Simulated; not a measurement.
# Au (Fm-3m, 1 atom in the cell): vibrational entropy S against temperature, fitted and tested on a withheld row

The database entry behind the starting cell differs from later determinations by our own check (0.1 to 0.3 % short, probably kX units), so it need not match the best structure at ambient conditions.

System: Au (Fm-3m, 1 atom in the cell), 1 Au in the cell. Cell as run: a = 2.862, b = 2.862, c = 2.862 Å, angles 60.0, 60.0, 60.0°, 1 atoms. From the study “Au (Fm-3m, 1 atom in the cell): from the cell to its phonons”.

Method: DFT LDA, scalar-relativistic, plane waves, PAW. Settings shared by all rows: cutoff 420 eV, 16×16×16 k-mesh, 4×4×4 q-mesh, Methfessel-Paxton occupations, smearing width 0.15 eV. Spin-orbit coupling is left out, which can matter for the heavy elements here. These are harmonic frequencies at zero temperature: anharmonic shifts, linewidths and thermal expansion are left out.

Harmonic thermodynamic functions per atom, from the density of states. Interpolated from a 4×4×4 q mesh.

Computed values, one withheld:

```
temperature (K)  vibrational entropy S (J/mol-atom/K)
              0                                  0.00
             50                                  9.19
            100                                 21.85
            200                                 37.69
            300                                 47.52
            400                                     ?
            500                                 60.11
            600                                 64.63
            700                                 68.46
            800                                 71.78
            900                                 74.71
           1000                                 77.33
```

What vibrational entropy S should the row at temperature = 400 K hold? Fit a suitable law to the other rows.

**Law.** At high temperature the harmonic entropy is S = 3R [ln(T/θ₀) + 1] + b/T², with kθ₀ the geometric mean of ħω, so S − 3R ln T is a straight line in 1/T² (3R = 24.943 J/(mol K), T in K). Only rows from 300 K up are used. In symbols, S − 3R ln T = c0 + c1 (10⁴/T²), with vibrational entropy S in J/mol-atom/K.

**Fit.** Least squares on 7 rows: the means are 0.0338953 for 10⁴/T² and -94.9182 for S − 3R ln T; the sums about the means are Sxx = 0.00758787 and Sxy = 0.0164236. So c1 = Sxy/Sxx = 2.1645 and c0 = -94.9182 − c1 × 0.0338953 = -94.9916.

```
temperature (K)    10⁴/T²  S − 3R ln T  computed     fit  computed − fit
            300   0.11111     -94.7517     47.52  47.521          -0.001
            500      0.04     -94.9035     60.11  60.108           0.002
            600  0.027778     -94.9312     64.63  64.630           0.000
            700  0.020408     -94.9462     68.46  68.459           0.001
            800  0.015625     -94.9569     71.78  71.779           0.001
            900  0.012346     -94.9649     74.71  74.710           0.000
           1000      0.01     -94.9729     77.33  77.333          -0.003
```

The intercept is 3R (1 − ln θ₀), so θ₀ = exp(1 − c0/3R) = 123 K, or 85.2 cm⁻¹.

**Prediction.** At temperature = 400 K, 10⁴/T² = 0.0625, the fit gives S − 3R ln T = -94.8563, so the law predicts 54.591 J/mol-atom/K. The computed value is 54.59 J/mol-atom/K, within one unit of its last digit of the prediction. The row lies between fitted rows, so this is an interpolation.

Cost of the run (DFPT phonons, LDA, Au, 1 atom, k-mesh 16×16×16, cutoff 420 eV, q-mesh 4×4×4): 3.3 min of wall time on 4 threads of Arm Neoverse N1, shared host.

[Logs are printed without paths, hosts, clocks, repeated set-up lines and the standing remarks that a program may print on its own settings, such as how far it seeks lower states.]

[Hosts, paths, dates, database ids (printed as entryN), source tags and the programs' standing remarks are cut or masked in the printed files.]
